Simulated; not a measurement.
# Ti3AlC (Pm-3m): from the cell to its phonons

Aim: the vibrations of Ti3AlC (Pm-3m), their spectra, and whether the structure is stable.

Method: DFT PBEsol, scalar-relativistic, plane waves, PAW; PAW set soft_1.

Report form: the programs' logs are mostly left out.

**1. The starting structure**

Symmetry: Pm-3m, No. 221, cubic system. The conventional cell has a = 4.170 Å, b = 4.170 Å, c = 4.170 Å, α = 90.00°, β = 90.00°, γ = 90.00°. Ti has 2 C at 2.08 Å and 4 Al at 2.95 Å and 8 Ti at 2.95 Å nearest. Al has 12 Ti at 2.95 Å nearest. C has 6 Ti at 2.08 Å nearest. Farther neighbours are not listed.

As a file:

```cif
data_structure
_symmetry_space_group_name_H-M 'Pm-3m'
_symmetry_Int_Tables_number 221
_cell_length_a 4.1699
_cell_length_b 4.1699
_cell_length_c 4.1699
_cell_angle_alpha 90.000
_cell_angle_beta 90.000
_cell_angle_gamma 90.000
_cell_volume 72.51
loop_
_atom_site_label
_atom_site_type_symbol
_atom_site_symmetry_multiplicity
_atom_site_Wyckoff_symbol
_atom_site_fract_x
_atom_site_fract_y
_atom_site_fract_z
_atom_site_occupancy
Ti1 Ti 3 c 0.50000 0.50000 0.00000 1
Al1 Al 1 a 0.00000 0.00000 0.00000 1
C1 C 1 b 0.50000 0.50000 0.50000 1
```

**2. Relaxation**

Harmonic phonons are second derivatives at a point where the forces vanish, and they are wanted at zero stress, so atoms and cell are relaxed first.

Contents of input.yaml:

```yaml
crystal:
  lattice:
    - [4.16993733, 0.0, 0.0]
    - [0.0, 4.16993733, 0.0]
    - [0.0, 0.0, 4.16993733]
  atoms:
    - { symbol: Ti, position: [0.5, 0.5, 0.0] }
    - { symbol: Ti, position: [0.5, 0.0, 0.5] }
    - { symbol: Ti, position: [0.0, 0.5, 0.5] }
    - { symbol: Al, position: [0.0, 0.0, 0.0] }
    - { symbol: C, position: [0.5, 0.5, 0.5] }
kpoints:
  mp_grid: { grid: [8, 8, 8] }
hamiltonian:
  xc: pbesol
  pseudopotentials: { kind: paw, paw: { folder: soft_1 }, xc_functional: pbe }
scf:
  occupations: { method: gaussian, width: 0.1 }
output:
  forces: true
  stress: true
  eigenvalues: true
relax:
  adjacent_minimum: "off"
  f_tol: 0.005
  max_steps: 80
  cell: { stress_tol: 0.05 }
```

Run with:

```
$ dft run input.yaml --threads 4 --pin off --max-ram 10240MiB --backend cpu --events-out ev --progress --plain --runs-dir out
```

Elapsed: 4.3 s, on 4 threads of Arm Neoverse V2, shared host; peak memory 0.41 GiB; 16 s of CPU time.

Step by step:

```tsv
step	energy less that of the first step (eV)	largest force component (eV/Å)	pressure (GPa)	volume (Å³)
1	0.0000	0.0000	-3.35	72.51
2	-0.0167	0.0000	0.60	70.71
3	-0.0171	0.0000	-0.02	70.98
4*	-0.0164	0.0000	-0.03	70.98
```

Relaxation steps marked * repeat the geometry before them on a plane-wave basis chosen anew for their cell, so energy and pressure can jump there.

Forces are held to the 48 operations that the run works with; a distortion that breaks them can't arise in this run.

```tsv
conventional cell, symmetrised	before	after	change
a (Å)	4.170	4.140	-0.7 %
b (Å)	4.170	4.140	-0.7 %
c (Å)	4.170	4.140	-0.7 %
volume (Å³/atom)	14.50	14.20	-2.1 %
```

The relaxed structure:

```xyz
5
Lattice="4.1405 0.0000 0.0000 0.0000 4.1405 0.0000 0.0000 0.0000 4.1405" Properties=species:S:1:pos:R:3 pbc="T T T"
Ti    2.0702    2.0702    0.0000
Ti    2.0702    0.0000    2.0702
Ti    0.0000    2.0702    2.0702
Al    0.0000    0.0000    0.0000
C     2.0702    2.0702    2.0702
```

Numbers from this step:

| Property | Result |
| --- | --- |
| pressure | -0.02758 GPa |
| volume per atom | 14.20 Å³ |
| gap on the k-mesh | 0 eV |

In this step the volume went from 14.50 to 14.20 Å³/atom.

**3. Relaxing to small forces for the phonons**

Phonons need a cell at rest on their own settings, so the relaxation is repeated with tight tolerances on forces and stress on the k mesh and occupations of the first response run.

input.yaml, the sections that differ from step 2:

```yaml
crystal:
  lattice:
    - [4.1404821988, 0.0, 0.0]
    - [0.0, 4.1404821988, 0.0]
    - [0.0, 0.0, 4.1404821988]
  atoms:
    - { symbol: Ti, position: [0.5, 0.5, 0.0] }
    - { symbol: Ti, position: [0.5, 0.0, 0.5] }
    - { symbol: Ti, position: [0.0, 0.5, 0.5] }
    - { symbol: Al, position: [0.0, 0.0, 0.0] }
    - { symbol: C, position: [0.5, 0.5, 0.5] }
scf:
  occupations: { method: methfessel_paxton, width: 0.2 }
relax:
  adjacent_minimum: "off"
  f_tol: 0.001
  max_steps: 60
  cell: { stress_tol: 0.01 }
# kpoints, hamiltonian, output: as in step 2
```

The job ended after 3.1 s (4 threads; peak memory 0.41 GiB; 11 s of CPU time).

Little changed from the start: no atom moved by 0.005 Å and no cell edge by 0.1 %.

Numbers from this step:

```yaml
pressure: 0.008188 GPa
volume_per_atom: 14.19 Å³
```

The forces vanish by symmetry and the pressure is 0.008 GPa, within the tolerances set. The cell now holds 14.19 Å³/atom.

**4. Zone-centre response**

The zone centre comes first: it holds the modes that light can see, as far as symmetry allows. No field response is asked, since the mesh shows no gap.

input.yaml, the sections that differ from step 3:

```yaml
crystal:
  lattice:
    - [4.1399182765, 0.0, 0.0]
    - [0.0, 4.1399182765, 0.0]
    - [0.0, 0.0, 4.1399182765]
  atoms:
    - { symbol: Ti, position: [0.5, 0.5, 0.0] }
    - { symbol: Ti, position: [0.5, 0.0, 0.5] }
    - { symbol: Ti, position: [0.0, 0.5, 0.5] }
    - { symbol: Al, position: [0.0, 0.0, 0.0] }
    - { symbol: C, position: [0.5, 0.5, 0.5] }
output:
  eigenvalues: true
phonons:
  method: dfpt
# kpoints, hamiltonian, scf: as in step 3
# relax: removed
```

Wall time 30 s (4 threads); peak memory 1.2 GiB; 1.9 min of CPU time.

This step gave:

* sum-rule residual before enforcement: 1.93e-5 eV/Å²
* point group: m-3m
* highest optical mode at the zone centre (no LO-TO term): 709.3 cm⁻¹
* lowest optical zone-centre mode: 226.7 cm⁻¹

Patterns of degenerate modes are one choice out of their space. The modes at Γ (shares of kinetic energy by element, %):

```tsv
mode	frequency (cm⁻¹)	symmetry	Ti %	Al %	C %
1	0.0	acoustic	79	15	7
2	0.0	acoustic	79	15	7
3	0.0	acoustic	79	15	7
4	226.7	T1u	84	2	15
5	226.7	T1u	84	2	15
6	226.7	T1u	84	2	15
7	261.4	T1u	16	83	1
8	261.4	T1u	16	83	1
9	261.4	T1u	16	83	1
10	268.0	T2u	100	0	0
11	268.0	T2u	100	0	0
12	268.0	T2u	100	0	0
13	709.3	T1u	22	0	78
14	709.3	T1u	22	0	78
15	709.3	T1u	22	0	78
```

Displacements in mode 4 (226.7 cm⁻¹), the largest set to 1:
```
Ti1  0.02 -0.61 -0.50
Ti2  0.02  0.84  0.36
Ti3 -0.03 -0.61  0.36
Al4 -0.01  0.22 -0.13
C5  -0.04  1.00 -0.60
```

Displacements in mode 15 (709.3 cm⁻¹), the largest set to 1:
```
Ti1  0.00  0.02  0.00
Ti2  0.00 -0.26  0.00
Ti3  0.00  0.02  0.00
Al4  0.00 -0.04  0.00
C5   0.00  1.00  0.01
```

Before it was imposed, the acoustic sum rule was missed by 1.9e-5 eV/Å². Small misses are needed for a sound result but don't prove that mesh and cutoff are converged. The lowest optical mode is real, 227 cm⁻¹.

**5. Response at finite wavevector**

Stability and thermal properties need the whole zone. Linear response on a 4×4×4 q mesh gives force constants as far as a supercell of that size would.

input.yaml: that of step 4 with these lines changed.

```diff
@@ -22 +22,8 @@
   method: dfpt
+  qmesh: [4, 4, 4]
+  temperatures: { t_max: 1000, t_step: 50 }
+  qpath:
+    path:
+      - [[0.0, 0.0, 0.0], [0.0, 0.5, 0.0], [0.5, 0.5, 0.0], [0.0, 0.0, 0.0], [0.5, 0.5, 0.5], [0.0, 0.5, 0.0]]
+      - [[0.5, 0.5, 0.5], [0.5, 0.5, 0.0]]
+    npoints: 10
```

Elapsed: 12 min, on 4 threads; peak memory 2.7 GiB; 48 min of CPU time.

Numbers from this step:

```
sum-rule residual before enforcement                    : 2.06e-5 eV/Å²
lowest frequency on the path                            : -21.13 cm⁻¹
highest frequency on the path or at a solved wavevector : 709.3 cm⁻¹
lowest mode on the q mesh (acoustic modes at Γ apart)   : -21.13 cm⁻¹
```

Frequencies (cm⁻¹) solved at each irreducible wavevector; negative means imaginary. Frequencies by wavevector, by row:

```tsv
q in reciprocal lattice units	star	mode 1	mode 2	mode 3	mode 4	mode 13	mode 14	mode 15
0 0 0	1	0	0	0	226.7	709.3	709.3	709.3
0 0 0.25	6	92.2	92.2	136.7	226.9	687.1	703.5	703.5
0 0 -0.5	3	165.4	165.4	165.6	190.3	656.5	698.2	698.2
0 0.25 0.25	12	103.3	121.7	171.2	203.1	678.7	680.9	698.5
0 0.25 -0.5	12	103.8	168.3	168.7	171.6	649.3	674	692.8
0 -0.5 -0.5	3	-21.1	134.1	134.1	192.4	642.6	642.6	688.6
0.25 0.25 0.25	8	120	120	192.2	192.7	672.8	676.1	676.1
0.25 0.25 -0.5	12	104.8	149.8	160	178	645.7	670.9	672.1
0.25 -0.5 -0.5	6	83.9	137.1	137.1	177.2	644	644	670.4
-0.5 -0.5 -0.5	1	121.8	121.8	121.8	181.2	647.7	647.7	647.7
```

Interpolated from a 4×4×4 q mesh. The phonon branches at the labelled points (cm⁻¹):

```tsv
point	branch 1	branch 2	branch 3	branch 4	branch 12	branch 13	branch 14	branch 15
Γ	0	0	0	227	268	709	709	709
halfway	92	92	137	227	301	687	704	704
X	165	165	166	190	364	657	698	698
halfway	104	168	169	172	370	649	674	693
M	-21	134	134	192	386	643	643	689
halfway	103	122	171	203	309	679	681	698
Γ	0	0	0	227	268	709	709	709
halfway	120	120	192	193	319	673	676	676
R	122	122	122	181	419	648	648	648
halfway	105	150	160	178	375	646	671	672
X	165	165	166	190	364	657	698	698
jump to R	122	122	122	181	419	648	648	648
halfway	84	137	137	177	394	644	644	670
M	-21	134	134	192	386	643	643	689
```

Tetrahedra on a 16×16×16 mesh, mean over bins of 10 cm-1. Interpolated from a 4×4×4 q mesh. Phonon density of states against wavenumber; read off at these points:

wavenumber (cm⁻¹), phonon density of states (1/cm⁻¹/cell) and a bar:
```
      -25      0.000 
       -5      0.000 
       15      0.000 
       35      0.001 
       55      0.003 #
       75      0.007 ##
       95      0.018 #####
      115      0.025 #######
      135      0.032 #########
      155      0.034 ##########
      175      0.072 #####################
      195      0.043 ############
      215      0.052 ###############
      225      0.061 #################
      235      0.059 #################
      255      0.045 #############
      265      0.105 ##############################
      275      0.081 #######################
      295      0.048 ##############
      315      0.021 ######
      335      0.018 #####
      355      0.012 ####
      375      0.015 ####
      395      0.003 #
      415      0.000 
      435      0.000 
      455      0.000 
      475      0.000 
      495      0.000 
      515      0.000 
      535      0.000 
      555      0.000 
      575      0.000 
      595      0.000 
      615      0.000 
      635      0.000 
      655      0.050 ##############
      675      0.039 ###########
      695      0.060 #################
      715      0.000
```

The partial phonon density of states has structure finer than the step of the table below, so its rows give means over 25 cm⁻¹, whole bins alone (the curve runs from -10 to 741 cm⁻¹). Peaks (cm⁻¹: height): Al 263.8: 0.0598; C 650.9: 0.0493, 688.6: 0.0453; Ti 108.0: 0.0296, 178.8: 0.0572, 226.0: 0.0504, 282.7: 0.0351, 693.4: 0.0113.

Phonopy on the run's constants, 13x13x13 mesh, Gaussian sigma 5.4 cm-1. Interpolated from a 4×4×4 q mesh. Partial phonon density of states against wavenumber; means over each step; values in 1/cm⁻¹/cell:

```tsv
wavenumber (cm⁻¹)	Al	C	Ti
25	4.1e-5	1.6e-5	7.2e-4
50	1.9e-4	6.8e-5	0.00267
75	5.7e-4	1.6e-4	0.00711
100	0.00182	2.9e-4	0.0213
125	0.00191	3.3e-4	0.0235
150	0.00266	4.1e-4	0.0326
175	0.00723	6.8e-4	0.0460
200	0.00674	5.5e-4	0.0361
225	0.00699	0.00346	0.0464
250	0.0203	0.00309	0.0293
275	0.0515	0.00227	0.0310
300	0.0183	0.00148	0.0207
325	0.00142	0.00124	0.0156
350	6.3e-5	6.6e-4	0.0148
375	1.9e-5	3.7e-4	0.0140
400	0	6.0e-5	0.00285
425	0	1.9e-6	1.8e-4
450	0	0	0
475	0	0	0
500	0	0	0
525	0	0	0
550	0	0	0
575	0	0	0
600	0	0	0
625	1.7e-6	0.00133	1.4e-5
650	5.8e-5	0.0370	0.00150
675	4.3e-5	0.0369	0.00604
700	4.4e-5	0.0291	0.00732
725	9.0e-7	5.2e-4	1.4e-4
```

Symmetry leaves 10 wavevectors to solve. The lowest mode among them, the acoustic zeros apart, lies at q = (0, -0.5, -0.5) and is imaginary, 21.1i cm⁻¹, so the energy falls along it.

**6. Isotope substitution, element C, natural mass 12.011 amu**

An isotope changes the mass and not the force constants, so no new electronic calculation is needed; the shifts show which modes move this element.

The same force constants with the mass of C changed from 12.011 to 13.003 u (phonopy, no LO-TO term). Both lists are sorted by frequency; levels can cross, so a row need not hold one and the same mode. Modes under 3 cm⁻¹ are left out. Isotope shifts, by row, the first 40 of 57 rows:

```tsv
q	rank	natural mass (cm⁻¹)	changed mass (cm⁻¹)
0 0 0	4	226.7	225.3
0 0 0	5	226.7	225.3
0 0 0	6	226.7	225.3
0 0 0	7	261.4	261.3
0 0 0	8	261.4	261.3
0 0 0	9	261.4	261.3
0 0 0	10	268	268
0 0 0	11	268	268
0 0 0	12	268	268
0 0 0	13	709.3	688
0 0 0	14	709.3	688
0 0 0	15	709.3	688
0 0 0.25	1	92.21	91.97
0 0 0.25	2	92.21	91.97
0 0 0.25	3	136.7	136.6
0 0 0.25	4	226.9	225.4
0 0 0.25	5	226.9	225.4
0 0 0.25	6	240.9	240.9
0 0 0.25	7	246.3	246.3
0 0 0.25	8	246.3	246.3
0 0 0.25	9	257.9	257.6
0 0 0.25	10	264.5	264.5
0 0 0.25	11	264.5	264.5
0 0 0.25	12	300.8	299.4
0 0 0.25	13	687.1	664.3
0 0 0.25	14	703.5	682.2
0 0 0.25	15	703.5	682.2
0 0 -0.5	1	165.4	164.8
0 0 -0.5	2	165.4	164.8
0 0 -0.5	3	165.6	165.6
0 0 -0.5	4	190.3	190.3
0 0 -0.5	5	190.3	190.3
0 0 -0.5	6	215	215
0 0 -0.5	7	235.7	234.5
0 0 -0.5	8	235.7	234.5
0 0 -0.5	9	266.1	266.1
0 0 -0.5	10	267.2	267.2
0 0 -0.5	11	267.2	267.2
0 0 -0.5	12	364.2	364.2
0 0 -0.5	13	656.5	631
```

A mode of this element alone would shift by -3.89 %. The highest zone-centre frequency without the field goes from 709.3 to 688.0 cm⁻¹ (-3.0 %). The product of the frequency ratios over all optical modes at Γ is 0.895; the product rule, (m/m′)^(3k/2) (M′/M)^(3/2) with k = 1 such atoms and M the mass of the cell, gives 0.895.

**7. Isotope substitution, element Ti, natural mass 47.867 amu**

The same for Ti, from 47.87 to 49.94 u.

The same force constants with the mass of Ti changed from 47.867 to 49.945 u (phonopy, no LO-TO term). Both lists are sorted by frequency; levels can cross, so a row need not hold one and the same mode. Modes under 3 cm⁻¹ are left out. Isotope shifts, by row, the first 40 of 57 rows:

```tsv
q	rank	natural mass (cm⁻¹)	changed mass (cm⁻¹)
0 0 0	4	226.7	222.7
0 0 0	5	226.7	222.7
0 0 0	6	226.7	222.7
0 0 0	7	261.4	260.6
0 0 0	8	261.4	260.6
0 0 0	9	261.4	260.6
0 0 0	10	268	262.4
0 0 0	11	268	262.4
0 0 0	12	268	262.4
0 0 0	13	709.3	706.1
0 0 0	14	709.3	706.1
0 0 0	15	709.3	706.1
0 0 0.25	1	92.21	90.62
0 0 0.25	2	92.21	90.62
0 0 0.25	3	136.7	134.1
0 0 0.25	4	226.9	222.8
0 0 0.25	5	226.9	222.8
0 0 0.25	6	240.9	235.8
0 0 0.25	7	246.3	242.2
0 0 0.25	8	246.3	242.2
0 0 0.25	9	257.9	256.8
0 0 0.25	10	264.5	262.8
0 0 0.25	11	264.5	262.8
0 0 0.25	12	300.8	295.9
0 0 0.25	13	687.1	685.2
0 0 0.25	14	703.5	700.3
0 0 0.25	15	703.5	700.3
0 0 -0.5	1	165.4	162.2
0 0 -0.5	2	165.4	162.2
0 0 -0.5	3	165.6	162.2
0 0 -0.5	4	190.3	187.2
0 0 -0.5	5	190.3	187.2
0 0 -0.5	6	215	210.5
0 0 -0.5	7	235.7	231.3
0 0 -0.5	8	235.7	231.3
0 0 -0.5	9	266.1	265.8
0 0 -0.5	10	267.2	265.8
0 0 -0.5	11	267.2	266
0 0 -0.5	12	364.2	356.6
0 0 -0.5	13	656.5	656.5
```

A mode of this element alone would shift by -2.10 %. The highest zone-centre frequency without the field goes from 709.3 to 706.1 cm⁻¹ (-0.5 %). The product of the frequency ratios over all optical modes at Γ is 0.869; the product rule, (m/m′)^(3k/2) (M′/M)^(3/2) with k = 3 such atoms and M the mass of the cell, gives 0.869.

**8. Summary of results**

| Item | Value |
| --- | --- |
| space group after relaxation (within 0.01 Å) | Pm-3m |
| volume per atom | 14.2 Å³ |
| electronic character | no gap on this mesh |
| highest optical mode at the zone centre (no LO-TO term) | 709 cm⁻¹ |
| lowest optical zone-centre mode | 227 cm⁻¹ |
| lowest mode on the q mesh (acoustic modes at Γ apart) | -21.1 cm⁻¹ |
| highest frequency on the path or at a solved wavevector | 709 cm⁻¹ |
| imaginary modes on the 4×4×4 q mesh | yes |

In words: Modes are clearly imaginary (beyond 10i cm⁻¹) at 1 of the 10 irreducible wavevectors, most at q = (0, -0.5, -0.5) (21.1i cm⁻¹), so this structure is not a minimum of the energy. The optical modes at Γ span 227 to 709 cm⁻¹. The highest mode in this list at Γ, 709.3 cm⁻¹, is mostly motion of C (78 % of the kinetic energy). With no gap, or one that is small against the smearing, the frequencies hang on the k mesh and the smearing, most of all near Kohn anomalies. The phonon runs are without spin polarisation, although the cell has an odd electron count. The PAW files were made for PBE and serve the other functionals too. These are harmonic frequencies at zero temperature: anharmonic shifts, linewidths and thermal expansion are left out.

[Logs are printed without paths, hosts, clocks, repeated set-up lines and the standing remarks that a program may print on its own settings, such as how far it seeks lower states.]

[Hosts, paths, dates, database ids (printed as entryN), source tags and the programs' standing remarks are cut or masked in the printed files.]
